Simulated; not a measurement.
# KBr (Pm-3m): converging a phonon calculation, part 2 of 2

How do the frequencies of KBr (Pm-3m) move with q mesh, k mesh and cutoff?

DFT LDA, scalar-relativistic, plane waves, PAW; PAW set soft_1.

So far. Step 11 (Another k mesh, q mesh 2×2×2): The highest optical mode at the zone centre (no LO-TO term) is 106.1 cm⁻¹, +0.0 cm⁻¹ against the base run. Step 12 (Another k mesh, k-mesh 12×12×12, q mesh 2×2×2): The highest optical mode at the zone centre (no LO-TO term) is 106.1 cm⁻¹, +0.0 cm⁻¹ against the base run. The relaxed cell has a = 3.828 Å (conventional setting).

## (13) Side by side

Times are for 4 threads of Arm Neoverse V2, shared host. The series side by side:

```
no.    k-mesh  lowest mode on the q mesh (acoustic modes at Γ apart) (cm⁻¹)  highest frequency on the path or at a solved wavevector (cm⁻¹)  time  memory (GiB)
  1     6×6×6                                                         48.92                                                           162.5  11 s          0.46
  2     8×8×8                                                         49.08                                                           162.6  18 s          0.55
  3  12×12×12                                                         49.09                                                           162.6  40 s          0.90
```

The runs together. Phonon density of states against wavenumber; read off at these points; values in 1/cm⁻¹/cell:

```
wavenumber (cm⁻¹)    6×6×6    8×8×8  12×12×12
              1.0   1.0e-5   1.0e-5    1.0e-5
              7.0   2.2e-4   2.2e-4    2.2e-4
             13.0  0.00103  0.00103   0.00103
             17.0  0.00195  0.00194   0.00194
             23.0  0.00417  0.00416   0.00416
             29.0  0.00695  0.00693   0.00694
             35.0   0.0110   0.0109    0.0109
             41.0   0.0167   0.0166    0.0166
             45.0   0.0224   0.0223    0.0223
             51.0   0.0539   0.0531    0.0530
             53.0   0.0544   0.0549    0.0549
             57.0   0.0535   0.0538    0.0538
             63.0   0.0404   0.0405    0.0405
             69.0   0.0391   0.0392    0.0392
             73.0   0.0389   0.0389    0.0389
             79.0   0.0595   0.0596    0.0596
             85.0   0.0998   0.0998    0.0998
             89.0    0.146    0.145     0.145
             91.0    0.138    0.139     0.139
             95.0   0.0911   0.0912    0.0912
            101.0   0.0436   0.0436    0.0436
            107.0   0.0461   0.0461    0.0461
            113.0   0.0487   0.0486    0.0486
            119.0   0.0621   0.0622    0.0622
            123.0   0.0602   0.0603    0.0603
            129.0   0.0586   0.0585    0.0585
            135.0   0.0273   0.0274    0.0273
            141.0   0.0216   0.0216    0.0216
            147.0   0.0194   0.0195    0.0194
            151.0   0.0185   0.0185    0.0184
            157.0   0.0147   0.0147    0.0147
            163.0   1.6e-4   1.8e-4    2.3e-4
```

The runs together, line C_V. Table of C_V, 6×6×6 = 8×8×8 = 12×12×12 by temperature:

```
temperature (K)  C_V, 6×6×6 = 8×8×8 = 12×12×12 (J/mol-atom/K)
              0                                             0
             50                                          14.3
            100                                          21.3
            150                                          23.2
            200                                          23.9
            250                                          24.3
            300                                          24.5
            350                                          24.6
            400                                          24.7
            450                                          24.7
            500                                          24.8
            550                                          24.8
            600                                          24.8
            650                                          24.8
            700                                          24.9
            750                                          24.9
            800                                          24.9
            850                                          24.9
            900                                          24.9
            950                                          24.9
           1000                                          24.9
```

## (14) Another cutoff, cutoff 170 eV, q mesh 2×2×2

The cutoff is set to 170 eV on a small fixed q mesh.

input.yaml

```yaml
crystal:
  lattice:
    - [3.8284122424, 0.0, 0.0]
    - [0.0, 3.8284122424, 0.0]
    - [0.0, 0.0, 3.8284122424]
  atoms:
    - { symbol: K, position: [0.0, 0.0, 0.0] }
    - { symbol: Br, position: [0.5, 0.5, 0.5] }
kpoints:
  mp_grid: { grid: [8, 8, 8] }
hamiltonian:
  xc: lda
  pseudopotentials: { kind: paw, paw: { folder: soft_1 }, xc_functional: pbe }
scf:
  occupations: { method: fixed }
output:
  eigenvalues: true
phonons:
  method: dfpt
  qmesh: [2, 2, 2]
  temperatures: { t_max: 1000, t_step: 50 }
  qpath:
    path:
      - [[0.0, 0.0, 0.0], [0.0, 0.5, 0.0], [0.5, 0.5, 0.0], [0.0, 0.0, 0.0], [0.5, 0.5, 0.5], [0.0, 0.5, 0.0]]
      - [[0.5, 0.5, 0.5], [0.5, 0.5, 0.0]]
    npoints: 10
basis:
  ecutwfc: 170
```

On the command line:

```bash
dft run input.yaml --threads 4 --pin off --max-ram 10240MiB --backend cpu --events-out ev --progress --plain --runs-dir out
```

It took 5.9 s on 4 threads of Arm Neoverse V2, shared host; peak memory 0.4 GiB; 20 s of CPU time.

The run finished; it serves as a test, and its numbers are not taken as the result.

## (15) Another cutoff, cutoff 230 eV, q mesh 2×2×2

The cutoff is set to 230 eV on a small fixed q mesh.

input.yaml, as its differences from that of step 14:

```diff
@@ -27,2 +27,2 @@
 basis:
-  ecutwfc: 170
+  ecutwfc: 230
```

It took 6.9 s on 4 threads; peak memory 0.41 GiB.

The run finished; it serves as a test, and its numbers are not taken as the result.

## (16) Another cutoff, cutoff 290 eV, q mesh 2×2×2

The cutoff is set to 290 eV on a small fixed q mesh.

input.yaml, as its differences from that of step 15:

```diff
@@ -27,2 +27,2 @@
 basis:
-  ecutwfc: 230
+  ecutwfc: 290
```

Wall time 9.7 s (4 threads); peak memory 0.46 GiB; 36 s of CPU time.

The run finished; it serves as a test, and its numbers are not taken as the result.

## (17) Another cutoff, cutoff 360 eV, q mesh 2×2×2

The cutoff is set to 360 eV on a small fixed q mesh.

input.yaml, as its differences from that of step 16:

```diff
@@ -27,2 +27,2 @@
 basis:
-  ecutwfc: 290
+  ecutwfc: 360
```

Wall time 12 s (4 threads); peak memory 0.48 GiB; 43 s of CPU time.

The highest optical mode at the zone centre (no LO-TO term) is 106.0 cm⁻¹, -0.0 cm⁻¹ against the base run.

## (18) Another cutoff, cutoff 550 eV, q mesh 2×2×2

The cutoff is set to 550 eV on a small fixed q mesh.

input.yaml, as its differences from that of step 17:

```diff
@@ -27,2 +27,2 @@
 basis:
-  ecutwfc: 360
+  ecutwfc: 550
```

The job ended after 22 s (4 threads; peak memory 0.57 GiB).

Frequencies (cm⁻¹) solved at each irreducible wavevector; negative means imaginary. Frequencies by wavevector, by row:

```
q in reciprocal lattice units  star  mode 1  mode 2  mode 3  mode 4  mode 5  mode 6
                        0 0 0     1       0       0       0   106.1   106.1   106.1
                     0 0 -0.5     3    57.7    57.7    81.2    81.2   110.7   156.8
                  0 -0.5 -0.5     3    49.1    75.9    85.8    85.8   130.1   130.1
               -0.5 -0.5 -0.5     1    96.6    96.6    96.6   117.5   117.5   117.5
```

The highest optical mode at the zone centre (no LO-TO term) is 106.1 cm⁻¹, +0.0 cm⁻¹ against the base run.

## (19) Results

| Item | Value |
| --- | --- |
| mean frequency, q mesh 2×2×2 | 93.2 cm⁻¹ |
| mean frequency, q mesh 3×3×3 | 93.6 cm⁻¹ |
| mean frequency, q mesh 6×6×6 | 93.7 cm⁻¹ |
| highest optical mode at the zone centre (no LO-TO term), k-mesh 2×2×2 | 80.9 cm⁻¹ |
| highest optical mode at the zone centre (no LO-TO term), k-mesh 4×4×4 | 105 cm⁻¹ |
| highest optical mode at the zone centre (no LO-TO term), k-mesh 6×6×6 | 106 cm⁻¹ |
| highest optical mode at the zone centre (no LO-TO term), k-mesh 8×8×8 | 106 cm⁻¹ |
| highest optical mode at the zone centre (no LO-TO term), k-mesh 12×12×12 | 106 cm⁻¹ |
| highest optical mode at the zone centre (no LO-TO term), cutoff 170 eV | 129 cm⁻¹ |
| highest optical mode at the zone centre (no LO-TO term), cutoff 230 eV | 103 cm⁻¹ |
| highest optical mode at the zone centre (no LO-TO term), cutoff 290 eV | 107 cm⁻¹ |
| highest optical mode at the zone centre (no LO-TO term), cutoff 360 eV | 106 cm⁻¹ |
| highest optical mode at the zone centre (no LO-TO term), cutoff 550 eV | 106 cm⁻¹ |

**Reading.** Over the whole q mesh series, coarse runs included, the mean frequency runs from 93.2 to 93.7 cm⁻¹; from 2×2×2 on it stays within 0.5 cm⁻¹ of the finest run (6×6×6), against a tolerance of 1.0. The k mesh changes along this series too, so part of the change is its. Over the whole k mesh series, coarse runs included, the lowest mode on the q mesh (acoustic modes at Γ apart) runs from -75.3 to 49.1 cm⁻¹; from 6×6×6 on all solved modes stay within 0.2 cm⁻¹ of the finest run (12×12×12), against a tolerance of 1.6. Over the whole cutoff series, coarse runs included, the lowest mode on the q mesh (acoustic modes at Γ apart) runs from 46.5 to 67.2 cm⁻¹; from 290 eV on all solved modes stay within 0.9 cm⁻¹ of the finest run (550 eV), against a tolerance of 1.6. All runs share the cell relaxed at the base settings, which is not exactly at rest under another k mesh or cutoff. The PAW files were made for PBE and serve the other functionals too. These are harmonic frequencies at zero temperature: anharmonic shifts, linewidths and thermal expansion are left out.

[Logs are printed without paths, hosts, clocks, repeated set-up lines and the standing remarks that a program may print on its own settings, such as how far it seeks lower states.]

[Hosts, paths, dates, database ids (printed as entryN), source tags and the programs' standing remarks are cut or masked in the printed files.]
